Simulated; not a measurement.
# V_S (0) in a 54-atom cell of ZnS (F-43m)

Wanted: the geometry of V_S at charge 0 in ZnS (F-43m), and the states that it brings. We take a cell of 54 host atoms with 1 S taken out.

Method: plane-wave PAW DFT, r2SCAN; relaxation and single points of a defect supercell.

### 1. Starting point

The cell holds 53 atoms: 27 Zn and 26 S. Its edges and angles: a = 11.092 Å, b = 11.092 Å, c = 11.092 Å, α = 60.0°, β = 60.0°, γ = 60.0°. It derives from ZnS (space group F-43m). Nearest the centre at fractional (0.250, 0.583, 0.583): Zn34 at 2.26 Å, Zn16 at 2.26 Å, Zn28 at 2.26 Å, Zn32 at 2.26 Å, S15 at 3.70 Å, S11 at 3.70 Å, S47 at 3.70 Å, S6 at 3.70 Å.

The host's dielectric constants go in as inputs: 6.09 for the electrons alone, 9.21 with the ions, computed on the host (DFPT, PBEsol, on the r2SCAN cell), and a cell off the functional's own equilibrium shifts the ionic part.

The relaxed host is scaled by −3.0 % along all axes; the dielectric constants are those of the unstrained host.

The cell's shortest repeat is 11.1 Å.

### 2. Geometry, r2SCAN

Each atom starts 0.05 Å or so off its site in a random direction: a symmetric start keeps its symmetry, and would miss off-centre moves and Jahn–Teller distortions. Forces are taken at one point at (¼, ¼, ¼).

File q0.relax/input.yaml:

```yaml
crystal:
  lattice:
    - [0.0, 7.84291917, 7.84291917]
    - [7.84291917, 0.0, 7.84291917]
    - [7.84291917, 7.84291917, 0.0]
  atoms:
    - { symbol: Zn, position: [0.0, 0.0, 0.0] }
    - { symbol: S, position: [0.25, 0.25, 0.25] }
    - { symbol: Zn, position: [0.0, 0.0, 0.33333333] }
    - { symbol: S, position: [0.25, 0.25, 0.58333333] }
    - { symbol: Zn, position: [0.0, 0.0, 0.66666667] }
    - { symbol: S, position: [0.25, 0.25, 0.91666667] }
    - { symbol: Zn, position: [0.0, 0.33333333, 0.0] }
    - { symbol: S, position: [0.25, 0.58333333, 0.25] }
    - { symbol: Zn, position: [0.0, 0.33333333, 0.33333333] }
    - { symbol: Zn, position: [0.0, 0.33333333, 0.66666667] }
    - { symbol: S, position: [0.25, 0.58333333, 0.91666667] }
    - { symbol: Zn, position: [0.0, 0.66666667, 0.0] }
    - { symbol: S, position: [0.25, 0.91666667, 0.25] }
    - { symbol: Zn, position: [0.0, 0.66666667, 0.33333333] }
    - { symbol: S, position: [0.25, 0.91666667, 0.58333333] }
    - { symbol: Zn, position: [0.0, 0.66666667, 0.66666667] }
    - { symbol: S, position: [0.25, 0.91666667, 0.91666667] }
    - { symbol: Zn, position: [0.33333333, 0.0, 0.0] }
    - { symbol: S, position: [0.58333333, 0.25, 0.25] }
    - { symbol: Zn, position: [0.33333333, 0.0, 0.33333333] }
    - { symbol: S, position: [0.58333333, 0.25, 0.58333333] }
    - { symbol: Zn, position: [0.33333333, 0.0, 0.66666667] }
    - { symbol: S, position: [0.58333333, 0.25, 0.91666667] }
    - { symbol: Zn, position: [0.33333333, 0.33333333, 0.0] }
    - { symbol: S, position: [0.58333333, 0.58333333, 0.25] }
    - { symbol: Zn, position: [0.33333333, 0.33333333, 0.33333333] }
    - { symbol: S, position: [0.58333333, 0.58333333, 0.58333333] }
    - { symbol: Zn, position: [0.33333333, 0.33333333, 0.66666667] }
    - { symbol: S, position: [0.58333333, 0.58333333, 0.91666667] }
    - { symbol: Zn, position: [0.33333333, 0.66666667, 0.0] }
    - { symbol: S, position: [0.58333333, 0.91666667, 0.25] }
    - { symbol: Zn, position: [0.33333333, 0.66666667, 0.33333333] }
    - { symbol: S, position: [0.58333333, 0.91666667, 0.58333333] }
    - { symbol: Zn, position: [0.33333333, 0.66666667, 0.66666667] }
    - { symbol: S, position: [0.58333333, 0.91666667, 0.91666667] }
    - { symbol: Zn, position: [0.66666667, 0.0, 0.0] }
    - { symbol: S, position: [0.91666667, 0.25, 0.25] }
    - { symbol: Zn, position: [0.66666667, 0.0, 0.33333333] }
    - { symbol: S, position: [0.91666667, 0.25, 0.58333333] }
    - { symbol: Zn, position: [0.66666667, 0.0, 0.66666667] }
    - { symbol: S, position: [0.91666667, 0.25, 0.91666667] }
    - { symbol: Zn, position: [0.66666667, 0.33333333, 0.0] }
    - { symbol: S, position: [0.91666667, 0.58333333, 0.25] }
    - { symbol: Zn, position: [0.66666667, 0.33333333, 0.33333333] }
    - { symbol: S, position: [0.91666667, 0.58333333, 0.58333333] }
    - { symbol: Zn, position: [0.66666667, 0.33333333, 0.66666667] }
    - { symbol: S, position: [0.91666667, 0.58333333, 0.91666667] }
    - { symbol: Zn, position: [0.66666667, 0.66666667, 0.0] }
    - { symbol: S, position: [0.91666667, 0.91666667, 0.25] }
    - { symbol: Zn, position: [0.66666667, 0.66666667, 0.33333333] }
    - { symbol: S, position: [0.91666667, 0.91666667, 0.58333333] }
    - { symbol: Zn, position: [0.66666667, 0.66666667, 0.66666667] }
    - { symbol: S, position: [0.91666667, 0.91666667, 0.91666667] }
  host:
    repeats: [3, 3, 3]
    atoms:
      - { symbol: Zn, position: [0.0, 0.0, 0.0] }
      - { symbol: S, position: [0.75, 0.75, 0.75] }
basis:
  ecutwfc: 500
  xc_grid: 2
hamiltonian:
  xc: r2scan
  pseudopotentials: { kind: paw, paw: { folder: soft_1 } }
kpoints:
  mp_grid: { grid: [1, 1, 1], shift: [0.25, 0.25, 0.25] }
scf:
  occupations: { method: fixed }
  max_iter: 80
output:
  forces: true
  charged_corrections:
    epsilon: 6.09
    static_epsilon: 9.21
    defect_position: [0.25, 0.583333, 0.583333]
relax:
  f_tol: 0.02
  max_steps: 80
  random_displacement: { amplitude: 0.05, seed: 5641 }
checkpoint:
  write: "../q0.relax.run"
  compress: false
  write_wavefunctions: true
  write_every: 100000
```

Run with:

```console
dft run input.yaml --threads 4 --pin off --max-ram 15073MiB --backend cpu --events-out ev --progress --plain --runs-dir out
```

Numbers of over 12 decimals in the logs are rounded to 6 here.

Log:

```text
[... repeated set-up lines and file paths are left out, and long positions are rounded to six places ...]
Engine: dft, aarch64-unknown-linux-gnu
Pseudopotentials: kind: paw
Pseudopotential: Zn, paw, valence charge 12, recommended cutoff 500 eV (meta_gga), soft_1/Zn.paw
Pseudopotential: S, paw, valence charge 6, recommended cutoff 500 eV (meta_gga), soft_1/S.paw
Functional definition: r2SCAN
  parameter k0 = 0.174
  parameter k1 = 0.065
  parameter a1 = 4.9479
  exchange = r2scan_x(k0 = k0, k1 = k1, a1 = a1)
  correlation = r2scan_c
Crystal: 53 atoms, lattice volume = 964.858 Å³
Basis set: ecut = 500 eV, 24357 PW (Γ), exchange–correlation on 162×162×162 points (8 copies of the dense FFT grid, shifted against one another)
Bands: 293, of which v1, the nominal top of the filled ones, is band 240 counted from 1 (239 counted from 0)
Symmetry: 1 space group operations
k-points: 1
Non-local potential: Zn, projectors of the file, l = 0: 2, l = 1: 2, l = 2: 3, l = 3: 1
Non-local potential: S, projectors of the file, l = 0: 2, l = 1: 2, l = 2: 1
PAW form: soft (Blöchl's): semilocal exchange-correlation on the pseudo side does not see the compensation charge
PAW frozen core: Zn, regenerated for the run's functional (the file was generated under x = pbe(κ = 0.804, μ = 0.219515), c = pbe(β = 0.066725))
PAW frozen core: S, regenerated for the run's functional (the file was generated under x = pbe(κ = 0.804, μ = 0.219515), c = pbe(β = 0.066725))
PAW one-centre angular grid: Zn, 590 points (default); XC on 160 Gauss nodes
PAW one-centre angular grid: S, 302 points (default); XC on 160 Gauss nodes
Initial density: superposition of atomic densities (chi_scale 0.1, normalization cell, long waves kept (reshape's long-wave potential 0.16 eV rms))
Initial wavefunctions: pseudopotential atomic-orbital guess
Functional: x = r2scan, c = r2scan; τ floored in thin density (d = 2e-4 eV/Å³)
SCF iter   1: F=—  HF=-113388.784326 eV  |F-HF|=—  |Δ(HF+E_count)|=         —  Δρ=5.28e-2  dr2=1.56e1  dr2_τ=5.35e-1  ethr=3.10e-3  ⟨swp⟩=5.0  Hψ=1071  notcnv=0  defer=49
preconditioner: auto → Resta (q_TF=auto, 2.429 Å⁻¹)  ε∞=5.6  [insulator: Δε(μ)=2.594 eV  Ē_g=12.229 eV  n_scr=258 (ndim 8)  ℏωp=26.2 eV  f_vac=0.001  ε∞_Penn≈5.6]
SCF iter   2: F=—  HF=-113387.635220 eV  |F-HF|=—  |Δ(HF+E_count)|=    1.15e0  Δρ=1.99e-2  dr2=3.27e0  dr2_τ=3.86e-2  ethr=3.10e-3  ⟨swp⟩=2.0  Hψ=537  notcnv=0  defer=49
SCF iter   3: F=—  HF=-113387.910596 eV  |F-HF|=—  |Δ(HF+E_count)|=   2.75e-1  Δρ=1.39e-2  dr2=1.26e0  dr2_τ=1.36e-2  ethr=6.82e-4  ⟨swp⟩=2.0  Hψ=462  notcnv=0  defer=51
SCF iter   4: F=—  HF=-113387.790662 eV  |F-HF|=—  |Δ(HF+E_count)|=   1.20e-1  Δρ=4.19e-3  dr2=1.10e-1  dr2_τ=1.16e-3  ethr=2.62e-4  ⟨swp⟩=3.0  Hψ=550  notcnv=0  defer=49
SCF iter   5: F=—  HF=-113387.809263 eV  |F-HF|=—  |Δ(HF+E_count)|=   1.86e-2  Δρ=1.39e-3  dr2=1.06e-2  dr2_τ=4.35e-4  ethr=2.29e-5  ⟨swp⟩=3.0  Hψ=465  notcnv=0  defer=51
SCF iter   6: F=—  HF=-113387.808332 eV  |F-HF|=—  |Δ(HF+E_count)|=   9.31e-4  Δρ=6.77e-4  dr2=2.55e-3  dr2_τ=2.65e-5  ethr=2.21e-6  ⟨swp⟩=2.0  Hψ=464  notcnv=0  defer=51
SCF iter   7: F=—  HF=-113387.808638 eV  |F-HF|=—  |Δ(HF+E_count)|=   3.05e-4  Δρ=2.69e-4  dr2=5.94e-4  dr2_τ=5.59e-6  ethr=5.31e-7  ⟨swp⟩=2.0  Hψ=508  notcnv=0  defer=51
SCF iter   8: F=—  HF=-113387.808661 eV  |F-HF|=—  |Δ(HF+E_count)|=   2.35e-5  Δρ=5.00e-5  dr2=1.80e-5  dr2_τ=3.62e-7  ethr=1.24e-7  ⟨swp⟩=2.0  Hψ=462  notcnv=0  defer=51
SCF iter   9: F=-113387.808662 eV  HF=-113387.808675 eV  |F-HF|=1.26e-5  |Δ(HF+E_count)|=   1.35e-5  Δρ=4.26e-5  dr2=9.57e-6  dr2_τ=9.21e-8  ethr=2.08e-9  ⟨swp⟩=5.0  Hψ=1231  notcnv=0
SCF 1 converged in 9 iterations: F = -113387.808662 eV  dr2 = 9.57e-6
  greatest PAW one-centre occupation: 0.983 electrons in one spin orbital (limit 2), on the Zn atom at site 33 (counted from 0), in its partial waves of l = 2
relax step   1: F+E_penalty+E_count = -113387.80866206 eV  Δ(F+E_penalty+E_count) = +0.000e0 eV  max|allowed force component| = 1.058e0 eV/Å  Δτ_max = 0.0000 Å  (9 SCF iters, dr2 threshold 1.00e-5 eV, accepted)
[... the SCF cycles and remarks between the steps are left out from here to the last step ...]
relax step   2: F+E_penalty+E_count = -113389.02379227 eV  Δ(F+E_penalty+E_count) = -1.215e0 eV  max|allowed force component| = 6.493e-1 eV/Å  Δτ_max = 0.1958 Å  (6 SCF iters, dr2 threshold 7.00e-5 eV, accepted)
relax step   3: F+E_penalty+E_count = -113389.58860311 eV  Δ(F+E_penalty+E_count) = -5.648e-1 eV  max|allowed force component| = 1.574e-1 eV/Å  Δτ_max = 0.1954 Å  (7 SCF iters, dr2 threshold 2.64e-5 eV, accepted)
relax step   4: F+E_penalty+E_count = -113389.62539700 eV  Δ(F+E_penalty+E_count) = -3.679e-2 eV  max|allowed force component| = 4.964e-2 eV/Å  Δτ_max = 0.0759 Å  (7 SCF iters, dr2 threshold 1.55e-6 eV, accepted)
relax step   5: F+E_penalty+E_count = -113389.62783558 eV  Δ(F+E_penalty+E_count) = -2.439e-3 eV  max|allowed force component| = 3.834e-2 eV/Å  Δτ_max = 0.0597 Å  (8 SCF iters, accepted)
relax step   6: F+E_penalty+E_count = -113389.62900501 eV  Δ(F+E_penalty+E_count) = -1.169e-3 eV  max|allowed force component| = 2.219e-2 eV/Å  Δτ_max = 0.0147 Å  (7 SCF iters, accepted)
relax step   7: F+E_penalty+E_count = -113389.62891822 eV  Δ(F+E_penalty+E_count) = +8.679e-5 eV  max|allowed force component| = 2.655e-2 eV/Å  Δτ_max = 0.0207 Å  (7 SCF iters, rejected (line search))
SCF iter   1: F=—  HF=-113389.622962 eV  |F-HF|=—  |Δ(HF+E_count)|=         —  Δρ=4.98e-4  dr2=1.14e-3  dr2_τ=6.65e-3  ethr=2.52e-6  ⟨swp⟩=6.0  Hψ=746  notcnv=0  defer=51
SCF iter   2: F=—  HF=-113389.629166 eV  |F-HF|=—  |Δ(HF+E_count)|=   6.20e-3  Δρ=2.87e-4  dr2=3.19e-4  dr2_τ=9.62e-6  ethr=2.38e-7  ⟨swp⟩=3.0  Hψ=779  notcnv=0  defer=51
SCF iter   3: F=—  HF=-113389.629282 eV  |F-HF|=—  |Δ(HF+E_count)|=   1.16e-4  Δρ=1.12e-4  dr2=6.27e-5  dr2_τ=1.45e-6  ethr=6.65e-8  ⟨swp⟩=2.0  Hψ=307  notcnv=0  defer=50
SCF iter   4: F=—  HF=-113389.629799 eV  |F-HF|=—  |Δ(HF+E_count)|=   5.17e-4  Δρ=2.20e-5  dr2=4.61e-6  dr2_τ=8.31e-8  ethr=1.31e-8  ⟨swp⟩=2.0  Hψ=484  notcnv=0  defer=49
SCF iter   5: F=—  HF=-113389.629799 eV  |F-HF|=—  |Δ(HF+E_count)|=   2.85e-7  Δρ=1.43e-5  dr2=1.79e-6  dr2_τ=2.59e-8  ethr=9.61e-10  ⟨swp⟩=2.0  Hψ=456  notcnv=0  defer=49
SCF iter   6: F=—  HF=-113389.629799 eV  |F-HF|=—  |Δ(HF+E_count)|=   2.61e-7  Δρ=4.20e-6  dr2=2.10e-7  dr2_τ=2.68e-9  ethr=3.73e-10  ⟨swp⟩=2.0  Hψ=456  notcnv=0  defer=49
SCF iter   7: F=-113389.629799 eV  HF=-113389.629799 eV  |F-HF|=3.39e-9  |Δ(HF+E_count)|=   8.70e-9  Δρ=1.65e-6  dr2=3.53e-8  dr2_τ=3.51e-10  ethr=2.08e-11  ⟨swp⟩=5.0  Hψ=1018  notcnv=0
SCF 8 converged in 7 iterations: F = -113389.629799 eV  dr2 = 3.53e-8
relax step   8: F+E_penalty+E_count = -113389.62979869 eV  Δ(F+E_penalty+E_count) = -7.937e-4 eV  max|allowed force component| = 3.005e-3 eV/Å  Δτ_max = 0.0080 Å  (7 SCF iters, accepted)
NSCF: frozen V_eff on 1 k-points
the band table was solved once a step of the walk had ended and its energy, with any forces and stress, was formed, with the checks that follow a solve (1296 applications of the Hamiltonian). They found nothing against the state; [...]
iter 1 solved again at ethr=7.36e-12 eV; its pass at ethr=3.10e-3 eV (dr2=3.53e-8 eV) is discarded
SCF iter   1: F=—  HF=-113389.629799 eV  |F-HF|=—  |Δ(HF+E_count)|=         —  Δρ=1.65e-6  dr2=3.52e-8  dr2_τ=3.49e-10  ethr=7.36e-12  ⟨swp⟩=1.0  Hψ=813  notcnv=0
SCF iter   2: F=-113389.629799 eV  HF=-113389.629799 eV  |F-HF|=7.28e-11  |Δ(HF+E_count)|=  1.16e-10  Δρ=1.04e-6  dr2=1.49e-8  dr2_τ=8.81e-11  ethr=7.34e-12  ⟨swp⟩=4.0  Hψ=809  notcnv=0
SCF 9 converged in 2 iterations: F = -113389.629799 eV  dr2 = 1.49e-8
NSCF: frozen V_eff on 1 k-points
the band table was solved once a step of the walk had ended and its energy, with any forces and stress, was formed, with the checks that follow a solve (896 applications of the Hamiltonian). They found nothing against the state; [...]
SCF converged after 2 iterations
Free energy (F): -113389.629799 eV
Harris-Foulkes:  -113389.629799 eV  (|F-HF|=7.28e-11)
Internal energy: -113389.629799 eV  (E = F + TS)
E sigma→0 (E₀):  -113389.629799 eV
Fermi energy:    6.545784 eV
--- Per-component energies (eV) ---
  E_band       = 322.655881
  E_kinetic    = 6762.854444
  E_local      = -59674.374457  (includes V_loc(G=0)·N_el)
  E_nonlocal   = 23193.566242
  E_hartree    = 22815.550750
  E_xc         = -4098.876326
  E_vxc        = -3740.726975  (∫ρ·V_xc dr)
  E_paw        = -67776.336615  (= ΣΔE_a)
  E_vpaw       = -12031.132654  (= ΣTr[D̂ρ^β])
  E_aug_tail   = 0.002027  (compensation charges beyond the density's cutoff)
  E_vtau       = 181.366226  (kinetic-family band-sum trace: ∫τ·v_τ [+ j·A + Jᵃ·Aᵃ] dr)
  E_ewald      = -34604.231274
  E_core_change = -7.784590  (= ΣΔE_core)
  E_smearing   = -0.000000  (= −TS)
  E_closure    = 0.000000  (closes the sum)
  Σ components = -113389.629799   (vs F -113389.629799, Δ=0.00e0)
--- Forces (eV/Å), atoms counted from 1 ---
  atom   1  Zn    -0.00016952     0.00052110     0.00047339
  atom   2  S     -0.00122103    -0.00234477     0.00059295
  [... 1 atom left out ...]
  atom   4  S     -0.00117508    -0.00091220     0.00146167
  [... 3 atoms left out ...]
  atom   8  S      0.00116014     0.00156057    -0.00005080
  [... 4 atoms left out ...]
  atom  13  S     -0.00061799    -0.00021577     0.00038156
  [... 1 atom left out ...]
  atom  15  S     -0.00146791     0.00034250     0.00049899
  atom  16  Zn    -0.00110892    -0.00001016     0.00001131
  [... 4 atoms left out ...]
  atom  21  S     -0.00007318     0.00201185    -0.00018404
  [... 3 atoms left out ...]
  atom  25  S     -0.00045369    -0.00072599     0.00175782
  [... 2 atoms left out ...]
  atom  28  Zn     0.00037807    -0.00096647     0.00046203
  [... 3 atoms left out ...]
  atom  32  Zn     0.00003484     0.00030981     0.00109673
  [... 1 atom left out ...]
  atom  34  Zn     0.00047728     0.00017819    -0.00044030
  [... 19 atoms left out ...]
  max |Σ_I F_I| component: 1.23e-3 eV/Å
--- Band table (eV) ---
  k-point 0: bands = ["-7.5664", "-7.1231", "-6.8984", "-6.8983", [... 285 left out ...] "13.9106", "14.0102", "14.0102", "14.0554"]
--- Relaxed structure (8 steps of the walk, 7 accepted, 0 SCFs on fresh bases) ---
  F+E_penalty+E_count = -113389.62979869 eV   max|allowed force component| = 3.005e-3 eV/Å
  atoms:
    - { symbol: Zn, position: [-0.001479, 0.000564, 0.000380] }
    - { symbol: S, position: [0.250308, 0.250895, 0.250775] }
    [... 1 atom left out ...]
    - { symbol: S, position: [0.252435, 0.256163, 0.586320] }
    [... 3 atoms left out ...]
    - { symbol: S, position: [0.252432, 0.586509, 0.255972] }
    [... 4 atoms left out ...]
    - { symbol: S, position: [0.251582, 0.908217, 0.255864] }
    [... 1 atom left out ...]
    - { symbol: S, position: [0.251533, 0.907042, 0.585455] }
    - { symbol: Zn, position: [0.044156, 0.652900, 0.652708] }
    [... 4 atoms left out ...]
    - { symbol: S, position: [0.574215, 0.256005, 0.585427] }
    [... 3 atoms left out ...]
    - { symbol: S, position: [0.574135, 0.585635, 0.255877] }
    [... 2 atoms left out ...]
    - { symbol: Zn, position: [0.318841, 0.378195, 0.652709] }
    [... 3 atoms left out ...]
    - { symbol: Zn, position: [0.318721, 0.652803, 0.378227] }
    [... 1 atom left out ...]
    - { symbol: Zn, position: [0.316956, 0.650975, 0.650783] }
    [... 19 atoms left out ...]
```

Run time: 3.2 min. Hardware: 4 threads of Arm Neoverse V2, shared host; peak memory 2.2 GiB; 12 min of CPU time.

Step by step:

```
step  energy less that of the first step (eV)  largest force component (eV/Å)
   1                                   0.0000                          1.0582
   2                                  -1.2151                          0.6493
   3                                  -1.7799                          0.1574
   4                                  -1.8167                          0.0496
   5                                  -1.8192                          0.0383
   6                                  -1.8203                          0.0222
   7                                  -1.8203                          0.0266
   8                                  -1.8211                          0.0030
```

Relaxation step 7 was tried and not accepted.

The atoms that moved most (Å, from the sites as typed, ahead of the random displacement, the mean shift of all atoms taken out):

```
atom      dx      dy      dz  length
Zn34  -0.253  -0.253  -0.253   0.438
Zn32   0.238   0.237  -0.225   0.404
Zn16  -0.223   0.237   0.237   0.403
Zn28   0.237  -0.223   0.237   0.402
 S45   0.043   0.066   0.066   0.103
  S4   0.066   0.042   0.066   0.103
  S8   0.066   0.066   0.043   0.103
 S11  -0.065  -0.065   0.029   0.096
```

The largest force component ends at 0.0030 eV/Å, within the tolerance of 0.02 eV/Å. The energy fell by 1.82 eV, counted from the randomly displaced start.

The atoms nearest to the centre after the run:

```
atom  distance (Å)
Zn34         1.830
Zn32         1.858
Zn28         1.858
Zn16         1.864
  S4         3.599
  S8         3.600
 S45         3.603
 S27         3.607
 S11         3.610
 S15         3.611
 S21         3.613
 S25         3.614
  S6         3.616
 S13         3.618
 S47         3.621
 S51         3.622
```

[end of part 1 of 2]

[Logs are printed without paths, hosts, clocks, repeated set-up lines and the standing remarks that a program may print on its own settings, such as how far it seeks lower states.]

[Hosts, paths, dates, database ids (printed as entryN), source tags and the programs' standing remarks are cut or masked in the printed files.]

[A defect's name tells the site on which it was built; relaxed atoms can leave that site.]

[For some hosts the program warned that the k-mesh of the response run may be too coarse for force constants and the static dielectric constant; such warnings are not shown here.]
